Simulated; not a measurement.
**N_Cl (−2) in a 64-atom cell of KCl (Fm-3m)**

How does the lattice of KCl (Fm-3m) respond to N_Cl at charge −2, and which states lie at the filling edge? The model is a cell of 64 host atoms with 1 Cl taken out and 1 N put in.

Main program and level: unnamed code; plane-wave PAW DFT, PBE; relaxation and single points of a defect supercell at fixed charge in a uniform background.

### 1. The structure

The cell holds 64 atoms: 32 K, 31 Cl and 1 N. Its edges and angles: a = 12.757 Å, b = 12.757 Å, c = 12.757 Å, α = 90.0°, β = 90.0°, γ = 90.0°. It derives from KCl (space group Fm-3m). Nearest the centre at fractional (0.250, 0.500, 0.500): N31 at 0.00 Å, K28 at 3.19 Å, K27 at 3.19 Å, K12 at 3.19 Å, K19 at 3.19 Å, K25 at 3.19 Å, K57 at 3.19 Å, Cl32 at 4.51 Å. The cell carries charge −2.

As a file:

```xyz
64
Lattice="12.7571 0.0000 0.0000 0.0000 12.7571 0.0000 0.0000 0.0000 12.7571" Properties=species:S:1:pos:R:3 pbc="T T T"
K     0.0000    0.0000    0.0000
K     0.0000    3.1893    3.1893
K     3.1893    0.0000    3.1893
K     3.1893    3.1893    0.0000
Cl    0.0000    0.0000    3.1893
Cl    0.0000    3.1893    0.0000
Cl    3.1893    0.0000    0.0000
Cl    3.1893    3.1893    3.1893
K     0.0000    0.0000    6.3786
K     0.0000    3.1893    9.5679
K     3.1893    0.0000    9.5679
K     3.1893    3.1893    6.3786
Cl    0.0000    0.0000    9.5679
Cl    0.0000    3.1893    6.3786
Cl    3.1893    0.0000    6.3786
Cl    3.1893    3.1893    9.5679
K     0.0000    6.3786    0.0000
K     0.0000    9.5679    3.1893
K     3.1893    6.3786    3.1893
K     3.1893    9.5679    0.0000
Cl    0.0000    6.3786    3.1893
Cl    0.0000    9.5679    0.0000
Cl    3.1893    6.3786    0.0000
Cl    3.1893    9.5679    3.1893
K     0.0000    6.3786    6.3786
K     0.0000    9.5679    9.5679
K     3.1893    6.3786    9.5679
K     3.1893    9.5679    6.3786
Cl    0.0000    6.3786    9.5679
Cl    0.0000    9.5679    6.3786
N     3.1893    6.3786    6.3786
Cl    3.1893    9.5679    9.5679
K     6.3786    0.0000    0.0000
K     6.3786    3.1893    3.1893
K     9.5679    0.0000    3.1893
K     9.5679    3.1893    0.0000
Cl    6.3786    0.0000    3.1893
Cl    6.3786    3.1893    0.0000
Cl    9.5679    0.0000    0.0000
Cl    9.5679    3.1893    3.1893
K     6.3786    0.0000    6.3786
K     6.3786    3.1893    9.5679
K     9.5679    0.0000    9.5679
K     9.5679    3.1893    6.3786
Cl    6.3786    0.0000    9.5679
Cl    6.3786    3.1893    6.3786
Cl    9.5679    0.0000    6.3786
Cl    9.5679    3.1893    9.5679
K     6.3786    6.3786    0.0000
K     6.3786    9.5679    3.1893
K     9.5679    6.3786    3.1893
K     9.5679    9.5679    0.0000
Cl    6.3786    6.3786    3.1893
Cl    6.3786    9.5679    0.0000
Cl    9.5679    6.3786    0.0000
Cl    9.5679    9.5679    3.1893
K     6.3786    6.3786    6.3786
K     6.3786    9.5679    9.5679
K     9.5679    6.3786    9.5679
K     9.5679    9.5679    6.3786
Cl    6.3786    6.3786    9.5679
Cl    6.3786    9.5679    6.3786
Cl    9.5679    6.3786    6.3786
Cl    9.5679    9.5679    9.5679
```

Screening for the image-charge correction: ε∞ = 2.28, ε0 = 5.57, from a response run on this crystal (DFPT, PBE) at that run's own cell.

The cell's shortest repeat is 12.8 Å.

### 2. Geometry, PBE

Each atom starts 0.03 Å or so off its site in a random direction: a symmetric start keeps its symmetry, and would miss off-centre moves and Jahn–Teller distortions. Forces are taken at the zone centre alone. The cell holds 2 electrons more than the neutral one, with a uniform background that keeps it neutral on the whole.

Contents of qm2.relax_smeared/input.yaml:

```yaml
crystal:
  lattice:
    - [6.37857113, 0.0, 0.0]
    - [0.0, 6.37857113, 0.0]
    - [0.0, 0.0, 6.37857113]
  atoms:
    - { symbol: K, position: [0.0, 0.0, 0.0] }
    - { symbol: K, position: [0.0, 0.5, 0.5] }
    - { symbol: K, position: [0.5, 0.0, 0.5] }
    - { symbol: K, position: [0.5, 0.5, 0.0] }
    - { symbol: Cl, position: [0.0, 0.0, 0.5] }
    - { symbol: Cl, position: [0.0, 0.5, 0.0] }
    - { symbol: Cl, position: [0.5, 0.0, 0.0] }
    - { symbol: Cl, position: [0.5, 0.5, 0.5] }
  supercell: [2, 2, 2]
  defects: [{ substitution: { at: 30, symbol: "N" } }]
total_charge: -2
basis:
  ecutwfc: 420
  xc_grid: 2
hamiltonian:
  xc: pbe
  pseudopotentials: { kind: paw, paw: { folder: soft_1 } }
kpoints:
  mp_grid: { grid: [1, 1, 1] }
scf:
  occupations: { method: fermi_dirac, width: 0.01 }
  max_iter: 60
output:
  forces: true
  charged_corrections: { epsilon: 2.28, static_epsilon: 5.57 }
relax:
  f_tol: 0.008
  max_steps: 80
  random_displacement: { amplitude: 0.03, seed: 5 }
checkpoint:
  write: "../qm2.relax_smeared.run"
  compress: false
  write_wavefunctions: true
  write_every: 100000
```

Run with:

```
$ dft run input.yaml --threads 4 --pin off --max-ram 7536MiB --backend cpu --events-out ev --progress --plain --runs-dir out
```

Numbers of over 12 decimals in the logs are rounded to 6 here.

The program printed:

```text
[... repeated set-up lines and file paths are left out, and long positions are rounded to six places ...]
Engine: dft, aarch64-unknown-linux-gnu
Pseudopotentials: kind: paw
Pseudopotential: K, paw, valence charge 9, recommended cutoff 420 eV (normal), soft_1/K.paw
Pseudopotential: Cl, paw, valence charge 7, recommended cutoff 420 eV (normal), soft_1/Cl.paw
Pseudopotential: N, paw, valence charge 5, recommended cutoff 420 eV (normal), soft_1/N.paw
Functional definition: PBE
  parameter kappa = 0.804
  parameter beta = 0.066725
  exchange = pbe_x(kappa = kappa, mu = beta*pi^2/3)
  correlation = pbe_c(beta = beta)
Crystal: 64 atoms, lattice volume = 2076.157 Å³
Basis set: ecut = 420 eV, 40651 PW (Γ), exchange–correlation on 180×180×180 points (8 copies of the dense FFT grid, shifted against one another)
Bands: 320, of which v1, the nominal top of the filled ones, is band 256 counted from 1 (255 counted from 0)
Symmetry: 1 space group operations
k-points: 1
Non-local potential: K, projectors of the file, l = 0: 3, l = 1: 2, l = 2: 2
Non-local potential: Cl, projectors of the file, l = 0: 2, l = 1: 2, l = 2: 1
Non-local potential: N, projectors of the file, l = 0: 2, l = 1: 2, l = 2: 1
PAW form: soft (Blöchl's): semilocal exchange-correlation on the pseudo side does not see the compensation charge
PAW one-centre angular grid: K, 110 points (default); XC on 64 Gauss nodes
PAW one-centre angular grid: Cl, 110 points (default); XC on 64 Gauss nodes
PAW one-centre angular grid: N, 110 points (default); XC on 64 Gauss nodes
Initial density: superposition of atomic densities (chi_scale 0.1, normalization cell, long waves kept (reshape's long-wave potential 0.11 eV rms))
Initial wavefunctions: pseudopotential atomic-orbital guess
Functional: x = pbe(κ = 0.804, μ = 0.219515), c = pbe(β = 0.066725)
SCF iter   1: F=—  HF=-83195.746191 eV  |F-HF|=—  |Δ(HF+E_count)|=         —  Δρ=4.57e-2  dr2=8.53e1  ethr=3.10e-3  ⟨swp⟩=7.0  Hψ=1329  notcnv=0  defer=7
preconditioner: auto → Resta (q_TF=auto, 2.161 Å⁻¹)  ε∞=2.5  [insulator: Δε(μ)=3.138 eV  Ē_g=14.001 eV  σ=0.010 eV  W_gap=1.00  n_scr=364 (ndim 8)  ℏωp=17.2 eV  f_vac=0.000  D(μ)=0.00/eV (n_scr^D=0)  ε∞_Penn≈2.5]
SCF iter   2: F=—  HF=-83170.040160 eV  |F-HF|=—  |Δ(HF+E_count)|=    2.57e1  Δρ=1.51e-2  dr2=1.55e1  ethr=3.10e-3  ⟨swp⟩=3.0  Hψ=641  notcnv=0  defer=55
SCF iter   3: F=—  HF=-83167.208169 eV  |F-HF|=—  |Δ(HF+E_count)|=    2.83e0  Δρ=1.74e-2  dr2=2.08e1  ethr=3.02e-3  ⟨swp⟩=4.0  Hψ=639  notcnv=0  defer=55
SCF iter   4: F=—  HF=-83166.162487 eV  |F-HF|=—  |Δ(HF+E_count)|=    1.05e0  Δρ=1.29e-2  dr2=9.16e0  ethr=3.02e-3  ⟨swp⟩=3.0  Hψ=370  notcnv=0  defer=54
SCF iter   5: F=—  HF=-83166.432497 eV  |F-HF|=—  |Δ(HF+E_count)|=   2.70e-1  Δρ=1.50e-2  dr2=5.11e0  ethr=1.79e-3  ⟨swp⟩=2.0  Hψ=475  notcnv=0  defer=54
SCF iter   6: F=—  HF=-83166.252012 eV  |F-HF|=—  |Δ(HF+E_count)|=   1.80e-1  Δρ=1.17e-2  dr2=6.76e0  ethr=9.98e-4  ⟨swp⟩=1.0  Hψ=368  notcnv=0  defer=54
SCF iter   7: F=—  HF=-83165.903626 eV  |F-HF|=—  |Δ(HF+E_count)|=   3.48e-1  Δρ=1.77e-2  dr2=7.21e0  ethr=9.98e-4  ⟨swp⟩=2.0  Hψ=364  notcnv=0  defer=54
SCF iter   8: F=—  HF=-83165.767880 eV  |F-HF|=—  |Δ(HF+E_count)|=   1.36e-1  Δρ=1.31e-2  dr2=3.08e0  ethr=9.98e-4  ⟨swp⟩=1.0  Hψ=368  notcnv=0  defer=54
SCF iter   9: F=—  HF=-83165.667472 eV  |F-HF|=—  |Δ(HF+E_count)|=   1.00e-1  Δρ=5.28e-3  dr2=3.93e-1  ethr=6.02e-4  ⟨swp⟩=2.0  Hψ=363  notcnv=0  defer=54
SCF iter  10: F=—  HF=-83165.735496 eV  |F-HF|=—  |Δ(HF+E_count)|=   6.80e-2  Δρ=7.20e-3  dr2=4.42e0  ethr=7.69e-5  ⟨swp⟩=2.0  Hψ=278  notcnv=0  defer=54  recentre
SCF iter  11: F=—  HF=-83165.737459 eV  |F-HF|=—  |Δ(HF+E_count)|=   1.96e-3  Δρ=1.26e-2  dr2=6.06e0  ethr=7.69e-5  ⟨swp⟩=2.0  Hψ=474  notcnv=0  defer=54
SCF iter  12: F=—  HF=-83165.673257 eV  |F-HF|=—  |Δ(HF+E_count)|=   6.42e-2  Δρ=5.51e-3  dr2=2.48e0  ethr=7.69e-5  ⟨swp⟩=2.0  Hψ=363  notcnv=0  defer=54
SCF iter  13: F=—  HF=-83165.665785 eV  |F-HF|=—  |Δ(HF+E_count)|=   7.47e-3  Δρ=4.70e-3  dr2=1.79e0  ethr=7.69e-5  ⟨swp⟩=1.0  Hψ=266  notcnv=0  defer=54
SCF iter  14: F=—  HF=-83165.657992 eV  |F-HF|=—  |Δ(HF+E_count)|=   7.79e-3  Δρ=4.24e-3  dr2=4.62e-1  ethr=7.69e-5  ⟨swp⟩=1.0  Hψ=266  notcnv=0  defer=54
SCF iter  15: F=—  HF=-83165.654953 eV  |F-HF|=—  |Δ(HF+E_count)|=   3.04e-3  Δρ=1.98e-3  dr2=7.57e-2  ethr=7.69e-5  ⟨swp⟩=1.0  Hψ=266  notcnv=0  defer=54
SCF iter  16: F=—  HF=-83165.654847 eV  |F-HF|=—  |Δ(HF+E_count)|=   1.06e-4  Δρ=1.89e-3  dr2=2.10e-1  ethr=1.48e-5  ⟨swp⟩=1.0  Hψ=266  notcnv=0  defer=54  recentre
SCF iter  17: F=—  HF=-83165.654070 eV  |F-HF|=—  |Δ(HF+E_count)|=   7.77e-4  Δρ=1.49e-3  dr2=1.44e-1  ethr=1.48e-5  ⟨swp⟩=1.0  Hψ=266  notcnv=0  defer=54
SCF iter  18: F=—  HF=-83165.653869 eV  |F-HF|=—  |Δ(HF+E_count)|=   2.01e-4  Δρ=1.11e-3  dr2=8.62e-2  ethr=1.48e-5  ⟨swp⟩=1.0  Hψ=368  notcnv=0  defer=54
SCF iter  19: F=—  HF=-83165.653555 eV  |F-HF|=—  |Δ(HF+E_count)|=   3.14e-4  Δρ=4.33e-4  dr2=1.99e-3  ethr=1.48e-5  ⟨swp⟩=1.0  Hψ=266  notcnv=0  defer=54
SCF iter  20: F=—  HF=-83165.653537 eV  |F-HF|=—  |Δ(HF+E_count)|=   1.77e-5  Δρ=2.87e-4  dr2=6.36e-3  ethr=3.88e-7  ⟨swp⟩=1.0  Hψ=266  notcnv=0  defer=54
SCF iter  21: F=—  HF=-83165.653527 eV  |F-HF|=—  |Δ(HF+E_count)|=   1.03e-5  Δρ=2.78e-4  dr2=3.72e-3  ethr=3.88e-7  ⟨swp⟩=1.0  Hψ=266  notcnv=0  defer=54
SCF iter  22: F=—  HF=-83165.653511 eV  |F-HF|=—  |Δ(HF+E_count)|=   1.66e-5  Δρ=1.43e-4  dr2=1.19e-3  ethr=3.88e-7  ⟨swp⟩=1.0  Hψ=266  notcnv=0  defer=54
SCF iter  23: F=—  HF=-83165.654078 eV  |F-HF|=—  |Δ(HF+E_count)|=   5.68e-4  Δρ=5.80e-5  dr2=1.89e-4  ethr=2.33e-7  ⟨swp⟩=2.0  Hψ=267  notcnv=0  defer=54
SCF iter  24: F=—  HF=-83165.654078 eV  |F-HF|=—  |Δ(HF+E_count)|=   7.79e-8  Δρ=1.94e-5  dr2=2.75e-5  ethr=3.69e-8  ⟨swp⟩=1.0  Hψ=266  notcnv=0  defer=54
SCF iter  25: F=—  HF=-83165.654079 eV  |F-HF|=—  |Δ(HF+E_count)|=   1.10e-6  Δρ=4.75e-5  dr2=2.22e-5  ethr=5.37e-9  ⟨swp⟩=1.0  Hψ=266  notcnv=0  defer=54
SCF iter  26: F=—  HF=-83165.654079 eV  |F-HF|=—  |Δ(HF+E_count)|=   6.15e-7  Δρ=1.16e-5  dr2=1.94e-6  ethr=4.33e-9  ⟨swp⟩=1.0  Hψ=266  notcnv=0  defer=54
SCF iter  27: F=-83165.654079 eV  HF=-83165.654079 eV  |F-HF|=1.19e-7  |Δ(HF+E_count)|=   4.92e-8  Δρ=4.55e-6  dr2=2.67e-7  ethr=3.13e-10  ⟨swp⟩=3.0  Hψ=579  notcnv=0
SCF 1 converged in 27 iterations: F = -83165.654079 eV  dr2 = 2.67e-7
  greatest PAW one-centre occupation: 0.988 electrons in one spin orbital (limit 2), on the K atom at site 32 (counted from 0), in its partial waves of l = 0
relax step   1: F+E_penalty+E_count = -83165.65407851 eV  Δ(F+E_penalty+E_count) = +0.000e0 eV  max|allowed force component| = 7.436e-1 eV/Å  Δτ_max = 0.0000 Å  (27 SCF iters, dr2 threshold 1.60e-6 eV, accepted)
[... the SCF cycles and remarks between the steps are left out from here to the last step ...]
relax step   2: F+E_penalty+E_count = -83166.56232419 eV  Δ(F+E_penalty+E_count) = -9.082e-1 eV  max|allowed force component| = 5.370e-1 eV/Å  Δτ_max = 0.1959 Å  (24 SCF iters, dr2 threshold 3.46e-5 eV, accepted)
relax step   3: F+E_penalty+E_count = -83167.12734182 eV  Δ(F+E_penalty+E_count) = -5.650e-1 eV  max|allowed force component| = 2.552e-1 eV/Å  Δτ_max = 0.1963 Å  (17 SCF iters, dr2 threshold 1.80e-5 eV, accepted)
relax step   4: F+E_penalty+E_count = -83167.18883215 eV  Δ(F+E_penalty+E_count) = -6.149e-2 eV  max|allowed force component| = 2.012e-1 eV/Å  Δτ_max = 0.1642 Å  (11 SCF iters, dr2 threshold 1.47e-5 eV, accepted)
relax step   5: F+E_penalty+E_count = -83167.21669878 eV  Δ(F+E_penalty+E_count) = -2.787e-2 eV  max|allowed force component| = 1.526e-2 eV/Å  Δτ_max = 0.0557 Å  (15 SCF iters, dr2 threshold 9.14e-6 eV, accepted)
relax step   6: F+E_penalty+E_count = -83167.21670558 eV  Δ(F+E_penalty+E_count) = -6.802e-6 eV  max|allowed force component| = 1.377e-2 eV/Å  Δτ_max = 0.0000 Å  (4 SCF iters, accepted)
SCF iter   1: F=—  HF=-83167.216923 eV  |F-HF|=—  |Δ(HF+E_count)|=         —  Δρ=5.11e-4  dr2=1.84e-2  ethr=7.36e-4  ⟨swp⟩=3.0  Hψ=520  notcnv=0  defer=34
SCF iter   2: F=—  HF=-83167.216518 eV  |F-HF|=—  |Δ(HF+E_count)|=   4.05e-4  Δρ=1.85e-4  dr2=1.57e-3  ethr=3.58e-6  ⟨swp⟩=2.0  Hψ=477  notcnv=0  defer=54
SCF iter   3: F=—  HF=-83167.216487 eV  |F-HF|=—  |Δ(HF+E_count)|=   3.06e-5  Δρ=1.14e-4  dr2=4.82e-4  ethr=3.06e-7  ⟨swp⟩=2.0  Hψ=444  notcnv=0  defer=54
SCF iter   4: F=—  HF=-83167.216439 eV  |F-HF|=—  |Δ(HF+E_count)|=   4.75e-5  Δρ=4.24e-5  dr2=8.63e-5  ethr=9.41e-8  ⟨swp⟩=2.0  Hψ=444  notcnv=0  defer=54
SCF iter   5: F=—  HF=-83167.216396 eV  |F-HF|=—  |Δ(HF+E_count)|=   4.37e-5  Δρ=1.05e-5  dr2=3.08e-6  ethr=1.69e-8  ⟨swp⟩=2.0  Hψ=523  notcnv=0  defer=54
SCF iter   6: F=—  HF=-83167.216967 eV  |F-HF|=—  |Δ(HF+E_count)|=   5.72e-4  Δρ=4.20e-6  dr2=8.00e-7  ethr=6.02e-10  ⟨swp⟩=3.0  Hψ=475  notcnv=0  defer=54
SCF iter   7: F=—  HF=-83167.216968 eV  |F-HF|=—  |Δ(HF+E_count)|=   4.24e-7  Δρ=1.14e-6  dr2=7.99e-8  ethr=1.56e-10  ⟨swp⟩=2.0  Hψ=381  notcnv=0  defer=54
SCF iter   8: F=-83167.216968 eV  HF=-83167.216968 eV  |F-HF|=7.76e-9  |Δ(HF+E_count)|=   7.76e-9  Δρ=4.27e-7  dr2=1.15e-8  ethr=1.25e-11  ⟨swp⟩=4.0  Hψ=899  notcnv=0
SCF 7 converged in 8 iterations: F = -83167.216968 eV  dr2 = 1.15e-8
relax step   7: F+E_penalty+E_count = -83167.21696782 eV  Δ(F+E_penalty+E_count) = -2.622e-4 eV  max|allowed force component| = 9.498e-4 eV/Å  Δτ_max = 0.0062 Å  (8 SCF iters, accepted)
NSCF: frozen V_eff on 1 k-points
the band table was solved once a step of the walk had ended and its energy, with any forces and stress, was formed, with the checks that follow a solve (1468 applications of the Hamiltonian). They found nothing against the state; [...]
SCF converged after 8 iterations
Free energy (F): -83167.216968 eV
Harris-Foulkes:  -83167.216968 eV  (|F-HF|=7.76e-9)
Internal energy: -83167.212863 eV  (E = F + TS)
E sigma→0 (E₀):  -83167.214915 eV
Entropy (-TS):   -0.004105 eV (-0.064 meV/atom)
Fermi energy:    5.457395 eV
--- Per-component energies (eV) ---
  E_band       = -4357.307171
  E_kinetic    = 13052.072994
  E_local      = -27345.743288  (includes V_loc(G=0)·N_el)
  E_nonlocal   = 1410.619499
  E_hartree    = 9303.559902
  E_xc         = -7765.166250
  E_vxc        = -9030.310101  (∫ρ·V_xc dr)
  E_paw        = -45589.714196  (= ΣΔE_a)
  E_vpaw       = -1051.067678  (= ΣTr[D̂ρ^β])
  E_aug_tail   = 0.004004  (compensation charges beyond the density's cutoff)
  E_ewald      = -26232.845527
  E_smearing   = -0.004105  (= −TS)
  E_closure    = -0.000000  (closes the sum)
  E_deformation_potential = -18.940482  (in the stress; not in F)
  Σ components = -83167.216968   (vs F -83167.216968, Δ=0.00e0)
--- Forces (eV/Å), atoms counted from 1 ---
  atom   1  K     -0.00000132     0.00005631    -0.00025228
  atom   2  K     -0.00005420    -0.00034710     0.00004667
  [... 9 atoms left out ...]
  atom  12  K      0.00010992    -0.00005581     0.00001853
  [... 1 atom left out ...]
  atom  14  Cl     0.00031233     0.00074274    -0.00011372
  [... 4 atoms left out ...]
  atom  19  K      0.00004333    -0.00003235    -0.00016004
  [... 4 atoms left out ...]
  atom  24  Cl    -0.00013790    -0.00060709     0.00011416
  atom  25  K      0.00018014    -0.00000539    -0.00002380
  [... 1 atom left out ...]
  atom  27  K      0.00014850    -0.00001383    -0.00058393
  atom  28  K      0.00012354     0.00005034    -0.00011621
  [... 1 atom left out ...]
  atom  30  Cl     0.00035596    -0.00079792    -0.00030112
  atom  31  N     -0.00008993     0.00013621     0.00005523
  [... 25 atoms left out ...]
  atom  57  K     -0.00021146    -0.00005380    -0.00003109
  [... 7 atoms left out ...]
  max |Σ_I F_I| component: 2.27e-5 eV/Å
--- Charged-cell corrections in eV (Makov–Payne, q = -2.000 e, ε = 5.570) ---
  F (periodic)     = -83167.216968  (uncorrected; the corrections below are reported, never added to it)
  E_corr1          = +1.149948  (monopole, q²α_M/2εL)
  F Makov-Payne    = -83166.067020  (F + E_corr1; no measured alignment; for a localised charge, not one spread in a band: unchecked)
  no potential alignment in this run, which stands beside a crystal: run the host's input off dft write-host-input, and read the two finished runs by dft place-levels (neither reads a slab, a wire or a sheet, whose cell leaves a vacuum)
--- Band table (eV) ---
  k-point 0: bands = ["-27.0248", "-27.0224", "-27.0219", "-27.0219", [... 312 left out ...] "8.9385", "8.9385", "8.9386", "8.9843"]
--- Relaxed structure (7 steps of the walk, 7 accepted, 0 SCFs on fresh bases) ---
  F+E_penalty+E_count = -83167.21696782 eV   max|allowed force component| = 9.498e-4 eV/Å
  atoms:
    - { symbol: K, position: [0.001928, 1.933379619066305e-5, -0.000232] }
    - { symbol: K, position: [0.003119, 0.253053, 0.252782] }
    [... 9 atoms left out ...]
    - { symbol: K, position: [0.250070, 0.287439, 0.499772] }
    [... 1 atom left out ...]
    - { symbol: Cl, position: [-0.006441, 0.243473, 0.499755] }
    [... 4 atoms left out ...]
    - { symbol: K, position: [0.250085, 0.500017, 0.287232] }
    [... 4 atoms left out ...]
    - { symbol: Cl, position: [0.250095, 0.756543, 0.243259] }
    - { symbol: K, position: [0.037491, 0.500019, 0.499796] }
    [... 1 atom left out ...]
    - { symbol: K, position: [0.250065, 0.500017, 0.712386] }
    - { symbol: K, position: [0.250071, 0.712595, 0.499802] }
    [... 1 atom left out ...]
    - { symbol: Cl, position: [-0.006440, 0.756569, 0.499793] }
    - { symbol: N, position: [0.250076, 0.500013, 0.499799] }
    [... 25 atoms left out ...]
    - { symbol: K, position: [0.462647, 0.500020, 0.499785] }
    [... 7 atoms left out ...]
```

Elapsed: 2.3 min, on 4 threads of Arm Neoverse V2, shared host; peak memory 2.2 GiB.

The steps of the relaxation:

```tsv
step	energy less that of the first step (eV)	largest force component (eV/Å)
1	0.0000	0.7436
2	-0.9082	0.5370
3	-1.4733	0.2552
4	-1.5348	0.2012
5	-1.5626	0.0153
6	-1.5626	0.0138
7	-1.5629	0.0009
```

The atoms that moved most (Å, from the sites as typed, ahead of the random displacement, the mean shift of all atoms taken out):

```tsv
atom	dx	dy	dz	length
K19	0.000	0.000	0.478	0.478
K57	-0.478	0.000	0.000	0.478
K28	0.000	-0.477	0.001	0.477
K12	0.000	0.477	0.000	0.477
K25	0.477	0.000	0.000	0.477
K27	0.000	0.000	-0.477	0.477
Cl32	0.000	0.083	0.083	0.118
Cl29	-0.083	0.000	0.084	0.118
```

The largest force component ends at 0.0009 eV/Å, within the tolerance of 0.008 eV/Å. The energy fell by 1.56 eV, counted from the randomly displaced start.

Neighbours of N31 at the end:

```tsv
atom	distance (Å)
K19	2.712
K57	2.712
K12	2.712
K28	2.712
K25	2.712
K27	2.712
Cl16	4.628
Cl61	4.628
Cl29	4.628
Cl21	4.628
Cl46	4.628
Cl14	4.628
Cl32	4.628
Cl62	4.628
Cl24	4.628
Cl30	4.628
```

(Continued in part 2 of 2.)

[Logs are printed without paths, hosts, clocks, repeated set-up lines and the standing remarks that a program may print on its own settings, such as how far it seeks lower states.]

[Hosts, paths, dates, database ids (printed as entryN), source tags and the programs' standing remarks are cut or masked in the printed files.]

[A defect's name tells the site on which it was built; relaxed atoms can leave that site.]

[For some hosts the program warned that the k-mesh of the response run may be too coarse for force constants and the static dielectric constant; such warnings are not shown here.]
